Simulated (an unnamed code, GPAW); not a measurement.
# Optical spectrum of LiZnF3 (model structure), level by level, part 2 of 2

Aim: to see which settings the spectrum of LiZnF3 (model structure) depends on. The structure is a model built here, which may or may not match a known phase. It was built so: All Mg replaced by Zn and Na replaced by Li in the Pm-3m structure of NaMgF3. The cell is first relaxed with the unnamed code.

GPAW 26.7.0; DFT, revPBE, plane-wave PAW (GPAW data sets), scalar-relativistic, RPA, optical limit.

So far, electronic dielectric constant ε∞, mean over x, y and z (by symmetry where fewer were run): step 5 (dielectric function, RPA) 2.08.

**8. ALDA kernel**

ALDA on top of RPA lets exchange and correlation respond too.

This step: DFT, revPBE, plane-wave PAW (GPAW data sets), scalar-relativistic, linear-response TDDFT with the ALDA kernel, optical limit (GPAW 26.7.0).

File df.py:

```python
from gpaw.response.df import DielectricFunction

df = DielectricFunction('full.gpw', frequencies={'type': 'nonlinear', 'domega0': 0.03, 'omega2': 8},
                        ecut=80,
                        eta=0.1,
                        nbands=41,
                        txt='df.txt')
for direction in ['x']:
    df.get_dielectric_function(xc='ALDA', direction=direction, filename=f'df_{direction}.csv')
```

Launch:

```console
$ OMP_NUM_THREADS=1 python df.py
```

Numbers of over 12 decimals in the logs are rounded to 6 here.

Output:

```text
Using integrator: PointIntegrator
NonLinearFrequencyDescriptor(from 0.000 to 52.232 eV, 471 points)
Nonperiodic BCs:  [False False False]
Using integrator: PointIntegrator
NonLinearFrequencyDescriptor(from 0.000 to 52.232 eV, 471 points)
Nonperiodic BCs:  [False False False]

Calculating chi0 body with:
    Ground state adapter containing:
    Number of spins: 1
    Number of kpoints: 216
    Number of irreducible kpoints: 20
    Number of completely occupied states: 17
    Number of partially occupied states: 17

    Linear response parametrization:
    q_c: [0.0, 0.0, 0.0]
[...]
Calculating chi0 optical extensions with:
    Ground state adapter containing:
    Number of spins: 1
    Number of kpoints: 216
    Number of irreducible kpoints: 20
    Number of completely occupied states: 17
    Number of partially occupied states: 17

    Linear response parametrization:
    Number of frequency points: 471
    Planewave cutoff: 80.0
    Number of bands: 41
    Number of planewaves: 93
    Broadening (eta): 0.1
Integrating chi0 head and wings.

Symmetries of q_c:
    Direct symmetries (Uq -> q): 48
    Indirect symmetries (TUq -> q): 0
In total 48 allowed symmetries.

20 groups of equivalent kpoints. 90.740741% reduction.

Integral kind: spectral function wings
```

Read-outs, printed or worked out from the files:

```
electronic dielectric constant ε∞, mean over x, y and z (by symmetry where fewer were run) : 2.125
```

The Im ε has structure finer than the step of the table below, so its rows give means over 0.5 eV, whole bins alone (the curve runs from 0 to 19.9 eV). Peaks (eV: height): base run 5.61: 1.45, 6.02: 1.39, 6.49: 1.40, 6.99: 1.66, 12.67: 1.80, 13.77: 1.5, 14.77: 1.37; ALDA kernel 5.61: 1.69, 6.02: 1.55, 6.49: 1.52, 6.93: 1.79, 12.02: 1.72, 12.59: 1.79, 13.77: 1.53.

The runs together. The Im ε by photon energy; means over each step:

```
photon energy (eV)  base run  ALDA kernel
               0.5   0.00122      0.00132
               1.0   0.00252      0.00273
               1.5   0.00397      0.00431
               2.0   0.00570      0.00619
               2.5   0.00789      0.00859
               3.0    0.0109       0.0119
               3.5    0.0154       0.0169
               4.0    0.0231       0.0256
               4.5    0.0406       0.0455
               5.0     0.153        0.177
               5.5     0.794        0.924
               6.0      1.04         1.17
               6.5      1.25         1.37
               7.0      1.39         1.50
               7.5      1.17         1.25
               8.0      1.07         1.09
               8.5     0.941         1.00
               9.0     0.919        0.937
               9.5     0.954        0.978
              10.0     0.957        0.990
              10.5     0.984         1.05
              11.0     0.994         1.06
              11.5      1.10         1.22
              12.0      1.43         1.58
              12.5      1.62         1.65
              13.0      1.39         1.31
              13.5      1.24         1.23
              14.0      1.36         1.39
              14.5      1.24         1.25
              15.0      1.28         1.31
              15.5      1.23         1.29
              16.0      1.14         1.13
              16.5     0.830        0.834
              17.0     0.591        0.605
              17.5     0.377        0.403
              18.0     0.465        0.515
              18.5     0.783        0.845
              19.0     0.760        0.797
              19.5     0.876        0.883
```

ε∞ goes from 2.08 to 2.13.

**9. Bootstrap kernel with scissors of 2 eV**

A long-range kernel whose strength is iterated with ε.

This step: DFT, revPBE, plane-wave PAW (GPAW data sets), scalar-relativistic, linear-response TDDFT with the bootstrap kernel, optical limit (GPAW 26.7.0).

df.py: that of step 8 with these lines changed.

```diff
@@ -6,4 +6,5 @@
                         nbands=41,
+                        eshift=2,
                         txt='df.txt')
 for direction in ['x']:
-    df.get_dielectric_function(xc='ALDA', direction=direction, filename=f'df_{direction}.csv')
+    df.get_dielectric_function(xc='Bootstrap', direction=direction, filename=f'df_{direction}.csv')
```

Launch:

```console
$ OMP_NUM_THREADS=1 python df.py
```

Output:

```text
Using integrator: PointIntegrator
NonLinearFrequencyDescriptor(from 0.000 to 52.232 eV, 471 points)
Nonperiodic BCs:  [False False False]
Using integrator: PointIntegrator
NonLinearFrequencyDescriptor(from 0.000 to 52.232 eV, 471 points)
Nonperiodic BCs:  [False False False]

Calculating chi0 body with:
    Ground state adapter containing:
    Number of spins: 1
    Number of kpoints: 216
    Number of irreducible kpoints: 20
    Number of completely occupied states: 17
    Number of partially occupied states: 17

    Linear response parametrization:
    q_c: [0.0, 0.0, 0.0]
[...]
Calculating chi0 optical extensions with:
    Ground state adapter containing:
    Number of spins: 1
    Number of kpoints: 216
    Number of irreducible kpoints: 20
    Number of completely occupied states: 17
    Number of partially occupied states: 17

    Linear response parametrization:
    Number of frequency points: 471
    Planewave cutoff: 80.0
    Number of bands: 41
    Number of planewaves: 93
    Broadening (eta): 0.1
Integrating chi0 head and wings.

Symmetries of q_c:
    Direct symmetries (Uq -> q): 48
    Indirect symmetries (TUq -> q): 0
In total 48 allowed symmetries.

20 groups of equivalent kpoints. 90.740741% reduction.

Integral kind: spectral function wings
```

This step gave:

* electronic dielectric constant ε∞, mean over x, y and z (by symmetry where fewer were run): 2.508

The Im ε has structure finer than the step of the table below, so its rows give means over 0.5 eV, whole bins alone (the curve runs from 0 to 19.9 eV). Peaks (eV: height): base run 5.61: 1.45, 6.02: 1.39, 6.49: 1.40, 6.99: 1.66, 12.67: 1.80, 13.77: 1.5, 14.77: 1.37; bootstrap kernel with scissors of 2 eV 7.44: 11.3, 7.91: 4.65.

The runs together. Im ε against photon energy; means over each step:

| photon energy (eV) | base run | bootstrap kernel with scissors of 2 eV |
| --- | --- | --- |
| 0.5 | 0.00122 | 0.00169 |
| 1.0 | 0.00252 | 0.00345 |
| 1.5 | 0.00397 | 0.00538 |
| 2.0 | 0.00570 | 0.00757 |
| 2.5 | 0.00789 | 0.0102 |
| 3.0 | 0.0109 | 0.0134 |
| 3.5 | 0.0154 | 0.0176 |
| 4.0 | 0.0231 | 0.0234 |
| 4.5 | 0.0406 | 0.0319 |
| 5.0 | 0.153 | 0.0454 |
| 5.5 | 0.794 | 0.0696 |
| 6.0 | 1.04 | 0.123 |
| 6.5 | 1.25 | 0.299 |
| 7.0 | 1.39 | 2.58 |
| 7.5 | 1.17 | 6.36 |
| 8.0 | 1.07 | 3.47 |
| 8.5 | 0.941 | 2.73 |
| 9.0 | 0.919 | 1.99 |
| 9.5 | 0.954 | 1.84 |
| 10.0 | 0.957 | 1.35 |
| 10.5 | 0.984 | 1.63 |
| 11.0 | 0.994 | 1.38 |
| 11.5 | 1.10 | 1.58 |
| 12.0 | 1.43 | 1.53 |
| 12.5 | 1.62 | 1.60 |
| 13.0 | 1.39 | 1.53 |
| 13.5 | 1.24 | 1.88 |
| 14.0 | 1.36 | 1.69 |
| 14.5 | 1.24 | 1.43 |
| 15.0 | 1.28 | 1.06 |
| 15.5 | 1.23 | 1.12 |
| 16.0 | 1.14 | 1.04 |
| 16.5 | 0.830 | 0.991 |
| 17.0 | 0.591 | 0.904 |
| 17.5 | 0.377 | 0.841 |
| 18.0 | 0.465 | 0.665 |
| 18.5 | 0.783 | 0.520 |
| 19.0 | 0.760 | 0.393 |
| 19.5 | 0.876 | 0.315 |

ε∞ goes from 2.08 to 2.51. Kernel and scissors change together here, so their effects are mixed.

**10. The ladder**

The runs compared:

```
no.                                     run  electronic dielectric constant ε∞, mean over x, y and z (by symmetry where fewer were run)
  1                dielectric function, RPA                                                                                       2.076
  2                      broadening, 0.3 eV                                                                                       2.075
  3                        scissors of 1 eV                                                                                       1.983
  4                             ALDA kernel                                                                                       2.125
  5  bootstrap kernel with scissors of 2 eV                                                                                       2.508
```

**11. Results**

- electronic dielectric constant ε∞, mean over x, y and z (by symmetry where fewer were run) (RPA): 2.08

What this shows: ε∞ moves most in “bootstrap kernel with scissors of 2 eV” (+21 %), “scissors of 1 eV” (-4 %) and “ALDA kernel” (+2 %). It changes by under 1 % in “broadening, 0.3 eV”. On the mesh the gap is 3.26 eV and the least direct gap 5.22 eV, so on this mesh the band edges lie at different points. Across the runs of step 10 the electronic dielectric constant ε∞, mean over x, y and z (by symmetry where fewer were run) runs from 1.98 (scissors of 1 eV) to 2.51 (bootstrap kernel with scissors of 2 eV). In the base spectrum excitons and phonon-assisted transitions are missing; revPBE gaps are as a rule too small, which pulls the onset down and ε∞ up. Long-range and bootstrap kernels model the attraction of electron and hole only roughly. The cell grew by 54 % in the relaxation, which can come from the guessed start or, where layers or molecules are weakly bound, from the missing dispersion term; a larger cell lowers ε. In this version of GPAW the matrix elements of the optical limit are incomplete, which can lower ε − 1 by up to a tenth where first-row anions or d states rule, and shift it by more in d metals. In the base run the sum runs over mesh points 0.26 Å⁻¹ apart with no interpolation, so peaks are partly noise of the mesh and static values carry its error.

[Machine, clock and banner lines and Python warnings are left out of the logs.]

[Logs are printed without paths, hosts, clocks, repeated set-up lines and the standing remarks that a program may print on its own settings, such as how far it seeks lower states.]

[Hosts, paths, dates, database ids (printed as entryN), source tags and the programs' standing remarks are cut or masked in the printed files.]
